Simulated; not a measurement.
# Collinear magnetic orders of KCuCl3

Aim: find out whether KCuCl3 carries moments, and which collinear order costs least.

Program: an electronic-structure code. Level of theory: LDA with U = 6 eV on Cu d; plane-wave spin-polarised DFT, collinear, default PAW files, self-consistent single point. Results are calculated unless marked as measured.

## Step 1: The structure

The structure is cubic, space group Pm-3m (No. 221). The conventional cell has a = 4.798 Å, b = 4.798 Å, c = 4.798 Å, α = 90.00°, β = 90.00°, γ = 90.00°. K has 12 Cl at 3.39 Å nearest. Nearest to Cu lie 6 Cl at 2.40 Å. Cl has 2 Cu at 2.40 Å and 4 K at 3.39 Å nearest. Farther neighbours and most contacts between anions are not listed.

## Step 2: Start 1: ferro +

A self-consistent run from these starting moments shows which magnetic state they lead to.

All moments start parallel, the simplest order.

input.yaml

```yaml
crystal:
  lattice:
    - [4.7980520167, 0.0, 0.0]
    - [0.0, 4.7980520167, 0.0]
    - [0.0, 0.0, 4.7980520167]
  atoms:
    - { symbol: K, position: [0.0, 0.0, 0.0] }
    - { symbol: Cu, position: [0.5, 0.5, 0.5], spin: 1.0 }
    - { symbol: Cl, position: [0.0, 0.5, 0.5] }
    - { symbol: Cl, position: [0.5, 0.0, 0.5] }
    - { symbol: Cl, position: [0.5, 0.5, 0.0] }
magnetization:
  spin_polarized: true
kpoints:
  mp_grid: { grid: [6, 6, 6] }
hamiltonian:
  xc: lda
  hubbard:
    sites: [{ species: Cu, l: d, u_eff: 6.0 }]
    projectors: ortho-atomic
scf:
  occupations: { method: fermi_dirac, width: 0.05 }
checkpoint:
  write: ground.run
  compress: false
  write_wavefunctions: false
  write_every: 100000
```

The run is started by

```console
dft run input.yaml --threads 4 --pin off --max-ram 8192MiB --backend cpu --events-out ev --progress --plain --runs-dir out
```

Numbers of over 12 decimals in the logs are rounded to 6 here.

The program printed:

```text
Engine: dft, aarch64-unknown-linux-gnu
Pseudopotentials: kind: paw
Pseudopotential: K, paw, valence charge 9, recommended cutoff 420 eV (normal), K.paw
Pseudopotential: Cu, paw, valence charge 19, recommended cutoff 420 eV (normal), Cu.paw
Pseudopotential: Cl, paw, valence charge 7, recommended cutoff 420 eV (normal), Cl.paw
Functional definition: SPW92
  exchange = slater_x
  correlation = pw_c
Crystal: 5 atoms, lattice volume = 110.457 Å³
Basis set: ecut = 420 eV, 2109 PW (Γ)
Bands: 30, of which v1, the nominal top of the filled ones, is band 25 counted from 1 (24 counted from 0)
Symmetry: 48 space group operations
Space group: Pm-3m (ITA 221), of the structure as read, at distance tolerance 4.8e-5 Å
Magnetic group: BNS 221.92 (UNI 1594), of the structure as read, at distance tolerance 4.8e-5 Å
k-points: 20 of 216
Non-local potential: K, projectors of the file, l = 0: 3, l = 1: 2, l = 2: 2
Non-local potential: Cu, projectors of the file, l = 0: 3, l = 1: 2, l = 2: 3, l = 3: 1
Non-local potential: Cl, projectors of the file, l = 0: 2, l = 1: 2, l = 2: 2
PAW form: soft (Blöchl's): semilocal exchange-correlation on the pseudo side does not see the compensation charge
PAW frozen core: K, regenerated for the run's functional, and the local potential with it (the file was generated under x = pbe(κ = 0.804, μ = 0.219515), c = pbe(β = 0.066725))
PAW frozen core: Cu, regenerated for the run's functional, and the local potential with it (the file was generated under x = pbe(κ = 0.804, μ = 0.219515), c = pbe(β = 0.066725))
PAW frozen core: Cl, regenerated for the run's functional, and the local potential with it (the file was generated under x = pbe(κ = 0.804, μ = 0.219515), c = pbe(β = 0.066725))
PAW one-centre angular grid: K, 110 points (default); XC on 64 Gauss nodes
PAW one-centre angular grid: Cu, 590 points (default); XC on 64 Gauss nodes
PAW one-centre angular grid: Cl, 110 points (default); XC on 64 Gauss nodes
Initial density: superposition of atomic densities (chi_scale 0.1, normalization cell, long waves kept (reshape's long-wave potential 0.00 eV rms))
Starting moments: Σ|m| = 1 μB on 1 of 5 sites
Initial wavefunctions: pseudopotential atomic-orbital guess
Functional: x = slater, c = lda
SCF iter   1: F=—  HF=-11190.537579 eV  |F-HF|=—  |Δ(HF+E_count)|=         —  Δρ=7.48e-2 (↑2.52e-2 ↓7.48e-2)  dr2=6.35e0  dr2_m=1.80e0  M=0.248 μB ∫|m|=0.261 μB  β_m=0.30  ethr=3.10e-3  ⟨swp⟩=8.2  Hψ=5540  notcnv=0
preconditioner: auto → Kerker (q_TF=auto, 2.383 Å⁻¹)  [metal: Δε(μ)=0.005 eV  Ē_g=12.283 eV  σ=0.050 eV  W_gap=0.02  n_scr=26 (ndim 8)  ℏωp=22.1 eV  f_vac=0.006  D(μ)=3.95/eV (n_scr^D=26)]
spin=Collinear: Kerker preconditioning applied to the charge; magnetization (m = ρ↑ − ρ↓) channel mixes plain (no charge-response kernel on spin).
SCF iter   2: F=—  HF=-11189.398678 eV  |F-HF|=—  |Δ(HF+E_count)|=    1.14e0  Δρ=3.35e-2 (↑2.96e-2 ↓3.35e-2)  dr2=1.86e0  dr2_m=7.70e-1  M=0.239 μB ∫|m|=0.254 μB  β_m=0.30  ethr=3.10e-3  ⟨swp⟩=2.6  Hψ=2585  notcnv=0  defer=40
preconditioner: auto → Resta (q_TF=auto, 2.383 Å⁻¹)  ε∞=4.3  [insulator: Δε(μ)=0.159 eV  Ē_g=12.104 eV  σ=0.050 eV  W_gap=0.54  n_scr=26 (ndim 8)  ℏωp=22.1 eV  f_vac=0.011  D(μ)=1.47/eV (n_scr^D=6)  ε∞_Penn≈4.3]
spin=Collinear: Resta preconditioning applied to the charge; magnetization (m = ρ↑ − ρ↓) channel mixes plain (no charge-response kernel on spin).
SCF iter   3: F=—  HF=-11188.905646 eV  |F-HF|=—  |Δ(HF+E_count)|=   4.93e-1  Δρ=2.18e-2 (↑2.08e-2 ↓2.18e-2)  dr2=6.48e-1  dr2_m=3.92e-1  M=0.235 μB ∫|m|=0.247 μB  β_m=0.30  ethr=3.10e-3  ⟨swp⟩=3.7  Hψ=2520  notcnv=0  defer=40
SCF iter   4: F=—  HF=-11188.718096 eV  |F-HF|=—  |Δ(HF+E_count)|=   1.88e-1  Δρ=1.80e-2 (↑1.80e-2 ↓1.03e-2)  dr2=1.69e-1  dr2_m=1.82e-1  M=0.237 μB ∫|m|=0.247 μB  β_m=0.30  ethr=1.32e-3  ⟨swp⟩=3.3  Hψ=2489  notcnv=0  defer=40
SCF iter   5: F=—  HF=-11188.677741 eV  |F-HF|=—  |Δ(HF+E_count)|=   4.04e-2  Δρ=1.27e-2 (↑8.56e-3 ↓1.27e-2)  dr2=1.29e-2  dr2_m=1.12e-1  M=0.222 μB ∫|m|=0.230 μB  β_m=0.30  ethr=3.45e-4  ⟨swp⟩=3.0  Hψ=2365  notcnv=0  defer=40
SCF iter   6: F=—  HF=-11188.685026 eV  |F-HF|=—  |Δ(HF+E_count)|=   7.29e-3  Δρ=7.81e-3 (↑7.81e-3 ↓7.77e-3)  dr2=2.31e-3  dr2_m=6.06e-2  M=0.214 μB ∫|m|=0.221 μB  β_m=0.30  ethr=2.62e-5  ⟨swp⟩=2.0  Hψ=2213  notcnv=0  defer=40
SCF iter   7: F=—  HF=-11188.695923 eV  |F-HF|=—  |Δ(HF+E_count)|=   1.09e-2  Δρ=7.64e-3 (↑4.67e-3 ↓7.64e-3)  dr2=6.57e-3  dr2_m=3.83e-2  M=0.199 μB ∫|m|=0.206 μB  β_m=0.30  ethr=4.72e-6  ⟨swp⟩=2.0  Hψ=2217  notcnv=0  defer=40
SCF iter   8: F=—  HF=-11188.698469 eV  |F-HF|=—  |Δ(HF+E_count)|=   2.55e-3  Δρ=5.31e-3 (↑4.04e-3 ↓5.31e-3)  dr2=1.30e-3  dr2_m=2.21e-2  M=0.189 μB ∫|m|=0.195 μB  β_m=0.30  ethr=4.72e-6  ⟨swp⟩=2.0  Hψ=1654  notcnv=0  defer=40
Mixer restart at iter 8: flushing history
spin-set hold released at iteration 8 (site moments contracting): the magnetisation degrees of freedom join the quasi-Newton model from the next iteration; the mixer history was flushed
SCF iter   9: F=—  HF=-11188.700184 eV  |F-HF|=—  |Δ(HF+E_count)|=   1.72e-3  Δρ=3.92e-3 (↑3.32e-3 ↓3.92e-3)  dr2=3.35e-4  dr2_m=1.33e-2  M=0.179 μB ∫|m|=0.184 μB  β_m=0.65  ethr=2.65e-6  ⟨swp⟩=1.5  Hψ=1312  notcnv=0  defer=40
[...]
SCF iter  13: F=—  HF=-11188.704008 eV  |F-HF|=—  |Δ(HF+E_count)|=   3.53e-4  Δρ=2.60e-4 (↑1.26e-4 ↓2.60e-4)  dr2=2.50e-5  dr2_m=3.33e-5  M=0.042 μB ∫|m|=0.043 μB  β_m=0.94  ethr=3.89e-8  ⟨swp⟩=3.0  Hψ=2375  notcnv=0  defer=40
SCF iter  14: F=—  HF=-11188.704083 eV  |F-HF|=—  |Δ(HF+E_count)|=   7.49e-5  Δρ=4.10e-5 (↑4.10e-5 ↓2.16e-5)  dr2=4.54e-7  dr2_m=8.97e-7  M=0.007 μB ∫|m|=0.007 μB  β_m=0.86  ethr=3.89e-8  ⟨swp⟩=2.0  Hψ=2102  notcnv=0  defer=40
SCF iter  15: F=—  HF=-11188.704085 eV  |F-HF|=—  |Δ(HF+E_count)|=   2.65e-6  Δρ=2.42e-5 (↑2.42e-5 ↓1.26e-5)  dr2=8.24e-7  dr2_m=1.25e-7  M=0.002 μB ∫|m|=0.003 μB  β_m=0.93  ethr=9.27e-10  ⟨swp⟩=2.0  Hψ=2131  notcnv=0  defer=40
iter 16 did not close the SCF: its close was put off for a magnetic moment that had not settled (scf_convergence_deferred on its scf_iter line)
SCF iter  16: F=-11188.704086 eV  HF=-11188.704086 eV  |F-HF|=1.07e-9  |Δ(HF+E_count)|=   1.50e-7  Δρ=4.15e-6 (↑4.15e-6 ↓3.58e-6)  dr2=7.03e-9  dr2_m=1.35e-8  M=-0.001 μB ∫|m|=0.001 μB  β_m=0.84  ethr=2.04e-10  ⟨swp⟩=1.1  Hψ=3395  notcnv=0
iter 17 did not close the SCF: its close was put off for a magnetic moment that had not settled (scf_convergence_deferred on its scf_iter line)
SCF iter  17: F=-11188.704086 eV  HF=-11188.704086 eV  |F-HF|=6.09e-10  |Δ(HF+E_count)|=   2.25e-8  Δρ=2.17e-6 (↑2.17e-6 ↓1.14e-6)  dr2=1.14e-9  dr2_m=2.61e-9  M=-0.000 μB ∫|m|=0.000 μB  β_m=0.92  ethr=1.43e-11  ⟨swp⟩=1.0  Hψ=3407  notcnv=0
iter 18 did not close the SCF: its close was put off for a magnetic moment that had not settled (scf_convergence_deferred on its scf_iter line)
SCF iter  18: F=-11188.704086 eV  HF=-11188.704086 eV  |F-HF|=2.00e-11  |Δ(HF+E_count)|=   5.58e-9  Δρ=2.51e-7 (↑2.51e-7 ↓2.41e-7)  dr2=3.81e-11  dr2_m=5.63e-11  M=0.000 μB ∫|m|=0.000 μB  β_m=0.96  ethr=2.33e-12  ⟨swp⟩=1.0  Hψ=3649  notcnv=0
SCF iter  19: F=-11188.704086 eV  HF=-11188.704086 eV  |F-HF|=5.46e-12  |Δ(HF+E_count)|=  1.31e-10  Δρ=2.97e-8 (↑2.93e-8 ↓2.97e-8)  dr2=4.09e-12  dr2_m=3.03e-13  M=0.000 μB ∫|m|=0.000 μB  ethr=1.00e-12  ⟨swp⟩=1.0  Hψ=3138  notcnv=0
SCF 1 converged in 19 iterations: F = -11188.704086 eV  dr2 = 4.09e-12
  greatest PAW one-centre occupation: 1.000 electrons in one spin orbital (limit 2), on the Cu atom at site 1 (counted from 0), in its partial waves of l = 0
WARN: the starting moments were not kept: the SCF closed with an absolute magnetisation of 8.0e-7 μB, where they sum to 1 μB in size (1 site). That is at most 0.1 of that sum. Measured as dr2_m measures the in/out step, that magnetisation stands 4.4e-13 eV from none, at or under the dr2_threshold of 1.0e-7 eV: it is no larger than a step whose dr2_m would equal this threshold. The system may hold no moment; this SCF  [...]
SCF converged after 19 iterations
Magnetization: 0.0000 μB (24.5000 up, 24.5000 down)
Absolute magnetization: 0.0000 μB (∫|ρ↑−ρ↓|, with the PAW one-centre terms)
Spin contamination: 0.0000 ħ² per cell (⟨S²⟩ above its minimum at these occupations)
Per-site moments (μB) at R_I (Å): [(-2.3946455881200015e-9, 1.399503), (3.4545106127349884e-7, 0.989598), (1.1903896100749906e-7, 0.989598), (1.190389611191117e-7, 0.989598), (1.1903896082610839e-7, 0.989598)]
Free energy (F): -11188.704086 eV
Harris-Foulkes:  -11188.704086 eV  (|F-HF|=5.46e-12)
Internal energy: -11188.684099 eV  (E = F + TS)
E sigma→0 (E₀):  -11188.694093 eV
Entropy (-TS):   -0.019986 eV (-3.997 meV/atom)
Fermi energy:    4.035306 eV
--- Per-component energies (eV) ---
  E_band       = -709.829192
  E_kinetic    = 1035.258663
  E_local      = -7620.670789  (includes V_loc(G=0)·N_el)
  E_nonlocal   = 511.000043
  E_hartree    = 3262.316135
  E_xc         = -537.290372
  E_vxc        = -640.114921  (∫ρ·V_xc dr)
  E_hubbard    = 0.852585  (on-site DFT+U / exact-exchange correction)
  E_vhub       = -27.377349  (the Hubbard potential's part of the band-sum identity)
  E_paw        = -4219.890794  (= ΣΔE_a)
  E_vpaw       = -492.557645  (= ΣTr[D̂ρ^β])
  E_aug_tail   = 0.000543  (compensation charges beyond the density's cutoff)
  E_ewald      = -3621.538750
  E_core_change = 1.278635  (= ΣΔE_core)
  E_smearing   = -0.019986  (= −TS)
  E_closure    = 0.000000  (closes the sum)
  Σ components = -11188.704086   (vs F -11188.704086, Δ=0.00e0)
Occupation matrices written to <dir>
```

Wall time 4 s (4 threads of Arm Neoverse V2, shared host); peak memory 0.47 GiB.

The site moment vanishes on all atoms.

The run ends non-magnetic by the rule used here (no moment over 0.15 μB; the largest is 0.000).

## Step 3: Run 2 (antiferro q=(1/2,1/2,1/2) +−)

Wavevectors q are in fractions of the reciprocal vectors of the first cell as typed.

Now an order with opposed moments, at the same cutoff and smearing.

This order needs a doubled cell of 10 atoms.

input.yaml, the sections that differ from step 2:

```yaml
crystal:
  lattice:
    - [9.5961040334, 0.0, 0.0]
    - [4.7980520167, 4.7980520167, 0.0]
    - [4.7980520167, 0.0, 4.7980520167]
  atoms:
    - { symbol: K, position: [0.0, 0.0, 0.0] }
    - { symbol: K, position: [0.5, 0.0, 0.0] }
    - { symbol: Cu, position: [0.75, 0.5, 0.5], spin: 1.0 }
    - { symbol: Cu, position: [0.25, 0.5, 0.5], spin: -1.0 }
    - { symbol: Cl, position: [0.5, 0.5, 0.5] }
    - { symbol: Cl, position: [0.0, 0.5, 0.5] }
    - { symbol: Cl, position: [0.0, 0.0, 0.5] }
    - { symbol: Cl, position: [0.5, 0.0, 0.5] }
    - { symbol: Cl, position: [0.0, 0.5, 0.0] }
    - { symbol: Cl, position: [0.5, 0.5, 0.0] }
kpoints:
  mp_grid: { grid: [3, 6, 6] }
# magnetization, hamiltonian, scf, checkpoint: as in step 2
```

The program printed:

```text
[...]
Crystal: 10 atoms, lattice volume = 220.915 Å³
Basis set: ecut = 420 eV, 4285 PW (Γ)
Bands: 60, of which v1, the nominal top of the filled ones, is band 49 counted from 1 (48 counted from 0)
[... 1 set-up line as in the run before ...]
[...]
k-points: 10 of 108
[...]
Starting moments: Σ|m| = 2 μB on 2 of 10 sites
Starting magnetic order: antiferromagnet; a translation exchanges its spin sublattices: spin-degenerate at every k-point
[...]
SCF iter   1: F=—  HF=-22381.052469 eV  |F-HF|=—  |Δ(HF+E_count)|=         —  Δρ=5.67e-2 (↑5.67e-2 ↓5.67e-2)  dr2=1.27e1  dr2_m=3.79e0  M=0.000 μB ∫|m|=0.192 μB  β_m=0.30  ethr=3.10e-3  ⟨swp⟩=9.3  Hψ=2608  notcnv=0  defer=4
[...]
SCF iter  17: F=-22377.408172 eV  HF=-22377.408172 eV  |F-HF|=4.51e-10  |Δ(HF+E_count)|=   3.29e-9  Δρ=2.78e-7 (↑2.78e-7 ↓2.78e-7)  dr2=9.00e-10  dr2_m=2.97e-11  M=0.000 μB ∫|m|=0.000 μB  ethr=8.76e-12  ⟨swp⟩=1.0  Hψ=1521  notcnv=0
SCF 1 converged in 17 iterations: F = -22377.408172 eV  dr2 = 9.00e-10
[...]
SCF converged after 17 iterations
Magnetization: 0.0000 μB (49.0000 up, 49.0000 down)
Absolute magnetization: 0.0000 μB (∫|ρ↑−ρ↓|, with the PAW one-centre terms)
[...]
Per-site moments (μB) at R_I (Å): [(3.0369996698487116e-18, 1.399503), (-3.0369996698487162e-18, 1.399503), (1.5598522734675396e-6, 0.989598), (-1.5598522734675385e-6, 0.989598), (-1.3747384327554126e-18, 0.989598), (1.3748961950160717e-18, 0.989598), (-3.6588679255165746e-18, 0.989598), (3.658867925516585e-18, 0.989598), (6.825420866372551e-19, 0.989598), (-6.825420866372671e-19, 0.989598)]
Free energy (F): -22377.408172 eV
[...]
Internal energy: -22377.368199 eV  (E = F + TS)
E sigma→0 (E₀):  -22377.388185 eV
Entropy (-TS):   -0.039973 eV (-3.997 meV/atom)
Fermi energy:    4.035305 eV
[...]
Occupation matrices written to <dir>
```

Elapsed: 3.4 s, on 4 threads; peak memory 0.79 GiB.

The site moment vanishes on all atoms.

The run ends non-magnetic by the rule used here (no moment over 0.15 μB; the largest is 0.000).

## Step 4: Start 3: antiferro q=(0,0,1/2) +−

The density is converged from the given moments; the state reached depends on that start.

This order needs a doubled cell of 10 atoms.

This run holds the same structure in another cell (a 9.596 → 4.798 Å, b 6.785 → 4.798 Å, c 6.785 → 9.596 Å, α 60.0 → 90.0°, β 45.0 → 90.0°, γ 45.0 → 90.0°).

input.yaml, the sections that differ from step 3:

```yaml
crystal:
  lattice:
    - [4.7980520167, 0.0, 0.0]
    - [0.0, 4.7980520167, 0.0]
    - [0.0, 0.0, 9.5961040334]
  atoms:
    - { symbol: K, position: [0.0, 0.0, 0.0] }
    - { symbol: K, position: [0.0, 0.0, 0.5] }
    - { symbol: Cu, position: [0.5, 0.5, 0.25], spin: 1.0 }
    - { symbol: Cu, position: [0.5, 0.5, 0.75], spin: -1.0 }
    - { symbol: Cl, position: [0.0, 0.5, 0.25] }
    - { symbol: Cl, position: [0.0, 0.5, 0.75] }
    - { symbol: Cl, position: [0.5, 0.0, 0.25] }
    - { symbol: Cl, position: [0.5, 0.0, 0.75] }
    - { symbol: Cl, position: [0.5, 0.5, 0.0] }
    - { symbol: Cl, position: [0.5, 0.5, 0.5] }
kpoints:
  mp_grid: { grid: [6, 6, 3] }
# magnetization, hamiltonian, scf, checkpoint: as in step 3
```

The program printed:

```text
[...]
Crystal: 10 atoms, lattice volume = 220.915 Å³
Basis set: ecut = 420 eV, 4277 PW (Γ)
Bands: 60, of which v1, the nominal top of the filled ones, is band 49 counted from 1 (48 counted from 0)
Symmetry: 16 space group operations
[...]
k-points: 20 of 108
[...]
Starting moments: Σ|m| = 2 μB on 2 of 10 sites
[...]
Free energy (F): -22377.408171 eV
[...]
Internal energy: -22377.368199 eV  (E = F + TS)
E sigma→0 (E₀):  -22377.388185 eV
Entropy (-TS):   -0.039973 eV (-3.997 meV/atom)
Fermi energy:    4.035289 eV
[...]
Occupation matrices written to <dir>
[key lines of the parts left out:]
SCF converged after 20 iterations
Magnetization: 0.0000 μB (49.0000 up, 49.0000 down)
```

Run time: 7.3 s. Hardware: 4 threads; peak memory 0.89 GiB.

The site moment vanishes on all atoms.

The run ends non-magnetic by the rule used here (no moment over 0.15 μB; the largest is 0.000).

## Step 5: Run 4 (antiferro q=(0,1/2,1/2) +−)

This order needs a doubled cell of 10 atoms.

This run holds the same structure in another cell (b 4.798 → 9.596 Å, c 9.596 → 6.785 Å, α 90.0 → 45.0°).

input.yaml, the sections that differ from step 4:

```yaml
crystal:
  lattice:
    - [4.7980520167, 0.0, 0.0]
    - [0.0, 9.5961040334, 0.0]
    - [0.0, 4.7980520167, 4.7980520167]
  atoms:
    - { symbol: K, position: [0.0, 0.0, 0.0] }
    - { symbol: K, position: [0.0, 0.5, 0.0] }
    - { symbol: Cu, position: [0.5, 0.0, 0.5], spin: 1.0 }
    - { symbol: Cu, position: [0.5, 0.5, 0.5], spin: -1.0 }
    - { symbol: Cl, position: [0.0, 0.0, 0.5] }
    - { symbol: Cl, position: [0.0, 0.5, 0.5] }
    - { symbol: Cl, position: [0.5, 0.75, 0.5] }
    - { symbol: Cl, position: [0.5, 0.25, 0.5] }
    - { symbol: Cl, position: [0.5, 0.25, 0.0] }
    - { symbol: Cl, position: [0.5, 0.75, 0.0] }
kpoints:
  mp_grid: { grid: [6, 3, 6] }
# magnetization, hamiltonian, scf, checkpoint: as in step 4
```

The program printed:

```text
[...]
Crystal: 10 atoms, lattice volume = 220.915 Å³
Basis set: ecut = 420 eV, 4269 PW (Γ)
Bands: 60, of which v1, the nominal top of the filled ones, is band 49 counted from 1 (48 counted from 0)
[... 1 set-up line as in the run before ...]
[...]
k-points: 24 of 108
[...]
Starting moments: Σ|m| = 2 μB on 2 of 10 sites
[...]
Free energy (F): -22377.408172 eV
[...]
Internal energy: -22377.368199 eV  (E = F + TS)
E sigma→0 (E₀):  -22377.388185 eV
Entropy (-TS):   -0.039973 eV (-3.997 meV/atom)
Fermi energy:    4.035308 eV
[...]
Occupation matrices written to <dir>
[key lines of the parts left out:]
SCF converged after 19 iterations
Magnetization: 0.0000 μB (49.0000 up, 49.0000 down)
```

Run time: 8.5 s. Hardware: 4 threads; peak memory 0.98 GiB.

The run ends non-magnetic by the rule used here (no moment over 0.15 μB; the largest is 0.000).

## Step 6: Results

```yaml
lowest_state_found: non-magnetic
starts_that_kept_a_moment: 0 of 4
```

In words: None of the 4 starts keeps a moment, so these runs find no magnetism at this level; orders in larger cells may still exist. The runs' energies spread over under 0.001 meV an atom.

**Limits.** Only free energies at a smearing of 0.05 eV are compared; with states at the Fermi level the differences shift at zero width. Only 1 distinct collinear end states were compared; further patterns, canted and longer-period orders are not in the ranking. The cell is a computed entry of a database, at its computed volume; whether it is the phase that this substance takes at low temperature was not checked, so the results belong to this structure alone. This state has no gap, for one spin at least. Whether the real crystal is a metal was not checked: correlation or a distortion that this level or cell lacks can open a gap in such compounds, and a U can create order in a metal.

[Logs and program files are shortened in this print: banners, set-up blocks, solver, clock and traceback lines can be left out without a mark of their own.]

[Logs are printed without paths, hosts, clocks, repeated set-up lines and the standing remarks that a program may print on its own settings, such as how far it seeks lower states.]

[Hosts, paths, dates, database ids (printed as entryN), source tags and the programs' standing remarks are cut or masked in the printed files.]

[Where a cell is said to come from a database of computed structures, the database is the Materials Project.]
